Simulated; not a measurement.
# Bands by layer and vacuum level of the (311) face of bcc Rb (18-atom slab)

Aim: the bands that angle-resolved photoemission would see on the (311) face of bcc Rb (18-atom slab), and the vacuum level.

Program: an electronic-structure code. Level of theory: DFT, PBE, plane-wave PAW, default files, scalar-relativistic. Results are calculated unless marked as measured.

Report form: the programs' logs are mostly left out.

The database entry behind the starting cell lists a temperature near 78 K, so it need not match the best structure at ambient conditions.

## (1) Set-up

The structure is cubic, space group Im-3m (No. 229). The conventional cell has a = 5.605 Å, b = 5.605 Å, c = 5.605 Å, α = 90.00°, β = 90.00°, γ = 90.00°. Nearest to Rb lie 8 Rb at 4.85 Å.

## (2) The crystal that the slab is cut from

The crystal itself, as given and without relaxation, is the reference for what the surface changes.

The input, input.yaml:

```yaml
crystal:
  lattice:
    - [-2.8025, 2.8025, 2.8025]
    - [2.8025, -2.8025, 2.8025]
    - [2.8025, 2.8025, -2.8025]
  atoms:
    - { symbol: Rb, position: [0.0, 0.0, 0.0] }
kpoints:
  mp_grid: { grid: [10, 10, 10] }
scf:
  occupations: { method: fermi_dirac, width: 0.05 }
  n_extra_bands: 12
hamiltonian:
  xc: pbe
  pseudopotentials: { kind: paw }
output:
  forces: true
  stress: true
  dos:
    projected: true
    de: 0.05
    e_range: [-30, 12]
    nscf_kmesh: { grid: [14, 14, 14] }
```

Started as:

```bash
$ dft run input.yaml --threads 4 --pin off --max-ram 14336MiB --backend cpu --events-out ev --progress --plain --runs-dir out
```

It took 2.3 s on 4 threads of Arm Neoverse V2, shared host; peak memory 0.35 GiB.

Numbers from this step:

| Property | Result |
| --- | --- |
| free energy | -3267.3500 eV |
| energy at zero smearing | -3267.3453 eV |
| smearing term TS | 0.009369 eV |
| Fermi energy | 2.086 eV |
| symmetry operations | 48 |
| pressure | 0.1077 GPa |
| zero of energy | Fermi level |
| share of occupied states in no projected shell | 0.0028 of the occupied states in the window |
| DOS at the Fermi level | 0.9033 states/eV/cell |

This run's widths, added to any smearing of the DOS itself: Gaussian 0.2 eV, Lorentzian 0.05 eV plus 0.03 an eV of depth. Intensity against binding energy, zero at the Fermi level; values in % of the maximum within 13 eV:

```
binding energy (eV)  21.2 eV  40.8 eV  1486.7 eV  2984.3 eV  8047.8 eV
                  0     58.9    0.194      0.382      0.506      0.942
                  2     8.56   0.0731      0.110      0.133      0.216
                  4    0.163   0.0694     0.0770     0.0802     0.0914
                  6   0.0576    0.114      0.123      0.126      0.138
                  8   0.0294    0.224      0.234      0.238      0.252
                 10   0.0179    0.625      0.637      0.642      0.659
                 12        -     5.78       5.80       5.80       5.82
                 14        -     5.06       5.08       5.08       5.11
                 16        -    0.598      0.624      0.634      0.671
                 18        -    0.220      0.256      0.271      0.322
                 20        -    0.116      0.170      0.192      0.269
                 22        -   0.0753      0.166      0.202      0.331
                 24        -   0.0609      0.240      0.312      0.566
                 26        -   0.0769      0.583      0.785       1.50
                 28        -    0.411       4.80       6.56       12.8
```

Recipe: projected DOS times atomic cross section and asymmetry factor (unpolarised light, 60° from the beam), occupied states only, Fermi edge at 300 K, a Lorentzian width of 0.05 eV growing by 0.03 eV per eV of binding energy, and a resolution of 0.2 eV. Curves are cut 10 eV under the photon energy, above any shell that the free atom's threshold puts out of reach, or at the lower edge of the window: 11.2 eV at 21.2 eV, 30 eV at 40.8 eV, 30 eV at 1486.7 eV, 30 eV at 2984.3 eV and 30 eV at 8047.8 eV. Matrix elements of the solid and inelastic losses aren't modelled, nor non-dipole terms, which matter above 3 keV.

Share of each shell in the spectrum's area (%), by photon energy:

```csv
shell,21.2 eV,40.8 eV,1486.7 eV,2984.3 eV,8047.8 eV
Rb 4s,0.0,2.8,26.2,32.7,48.3
Rb 5s,90.7,0.5,0.8,1.0,1.4
Rb 4p,0.0,96.7,73.0,66.4,50.3
Rb 5p*,9.3,0.0,0.0,0.0,0.0
```

At the Fermi level the DOS is 0.90 states/eV a cell, and on the broadened curves Rb 5s holds 91 % of the total there.

## (3) Relaxation

System of this step: Rb. The cell holds 18 atoms: 18 Rb. Cell: a = 7.927 Å, b = 17.725 Å, c = 28.365 Å, α = 90.0°, β = 90.0°, γ = 132.1°. It derives from Rb. How the cell was made: stoichiometric; both faces alike. Regions: L1, 1 atom (1 Rb); L2, 1 atom (1 Rb); L3, 1 atom (1 Rb); mid, 4 atoms (4 Rb); rest, 11 atoms (11 Rb). Vacuum lies along c.

Levels and vacuum steps follow bond lengths, so the atoms are relaxed first. 6 atoms are held to stand for the bulk.

The input, input.yaml:

```yaml
crystal:
  lattice:
    - [7.9266670171, 0.0, 0.0]
    - [-11.8900005257, 13.1448901669, 0.0]
    - [0.0, 0.0, 28.364754234]
  atoms:
    - { symbol: Rb, position: [0.204545455, 0.803030303, 0.753214855] }
    - { symbol: Rb, position: [0.659090909, 0.439393939, 0.723424872] }
    - { symbol: Rb, position: [0.113636364, 0.075757576, 0.693634889] }
    - { symbol: Rb, position: [0.568181818, 0.712121212, 0.663844906] }
    - { symbol: Rb, position: [0.022727273, 0.348484848, 0.634054923] }
    - { symbol: Rb, position: [0.477272727, 0.984848485, 0.60426494] }
    - { symbol: Rb, position: [0.931818182, 0.621212121, 0.574474957] }
    - { symbol: Rb, position: [0.386363636, 0.257575758, 0.544684974] }
    - { symbol: Rb, position: [0.840909091, 0.893939394, 0.514894991] }
    - { symbol: Rb, position: [0.295454545, 0.53030303, 0.485105009] }
    - { symbol: Rb, position: [0.75, 0.166666667, 0.455315026] }
    - { symbol: Rb, position: [0.204545455, 0.803030303, 0.425525043] }
    - { symbol: Rb, position: [0.659090909, 0.439393939, 0.39573506] }
    - { symbol: Rb, position: [0.113636364, 0.075757576, 0.365945077] }
    - { symbol: Rb, position: [0.568181818, 0.712121212, 0.336155094] }
    - { symbol: Rb, position: [0.022727273, 0.348484848, 0.306365111] }
    - { symbol: Rb, position: [0.477272727, 0.984848485, 0.276575128] }
    - { symbol: Rb, position: [0.931818182, 0.621212121, 0.246785145] }
kpoints:
  mp_grid: { grid: [6, 6, 1] }
scf:
  occupations: { method: fermi_dirac, width: 0.05 }
  n_extra_bands: 14
hamiltonian:
  xc: pbe
  pseudopotentials: { kind: paw }
output:
  forces: true
  write_potential: true
  volumetric_format: []
relax:
  f_tol: 0.03
  max_steps: 45
  constraints: [{ sites: [6, 7, 8, 9, 10, 11] }]
```

It took 5.5 min on 4 threads; peak memory 6.9 GiB.

Step by step:

| step | energy less that of the first step (eV) | largest force component (eV/Å) |
| --- | --- | --- |
| 1 | 0.0000 | 0.0407 |
| 2 | -0.0049 | 0.0397 |
| 3 | -0.0379 | 0.0244 |
| 4 | -0.0514 | 0.0093 |
| 5 | -0.0553 | 0.0081 |
| 6 | -0.0559 | 0.0113 |

Forces are held to the 4 operations that the run works with; a distortion that breaks them can't arise in this run.

The atoms that moved most (Å):

```csv
atom,dx,dy,dz,length
Rb1,0.000,0.669,0.018,0.670
Rb18,0.000,-0.669,-0.018,0.670
Rb2,0.000,0.465,0.129,0.483
Rb17,0.000,-0.465,-0.129,0.483
Rb14,0.000,0.132,-0.248,0.281
Rb5,0.000,-0.132,0.248,0.281
Rb3,0.000,0.169,0.171,0.240
Rb16,0.000,-0.169,-0.171,0.240
```

Numbers from this step:

| Quantity | Value |
| --- | --- |
| free energy | -58811.0934 eV |
| energy at zero smearing | -58811.0197 eV |
| smearing term TS | 0.1474 eV |
| Fermi energy | 0.1632 eV |
| symmetry operations | 4 |
| work function, upper face | 2.151 eV |
| work function, lower face | 2.151 eV |

The relaxation ends 3.1 meV an atom lower, with a largest force component of 0.011 eV/Å on the free atoms.

(Continued in part 2 of 3.)

[Logs are printed without paths, hosts, clocks, repeated set-up lines and the standing remarks that a program may print on its own settings, such as how far it seeks lower states.]

[Hosts, paths, dates, database ids (printed as entryN), source tags and the programs' standing remarks are cut or masked in the printed files.]

[Maps of the electrostatic potential energy from the program leave out the sawtooth potential of an applied field or a dipole correction, so their vacuum need not be flat; work functions include it.]
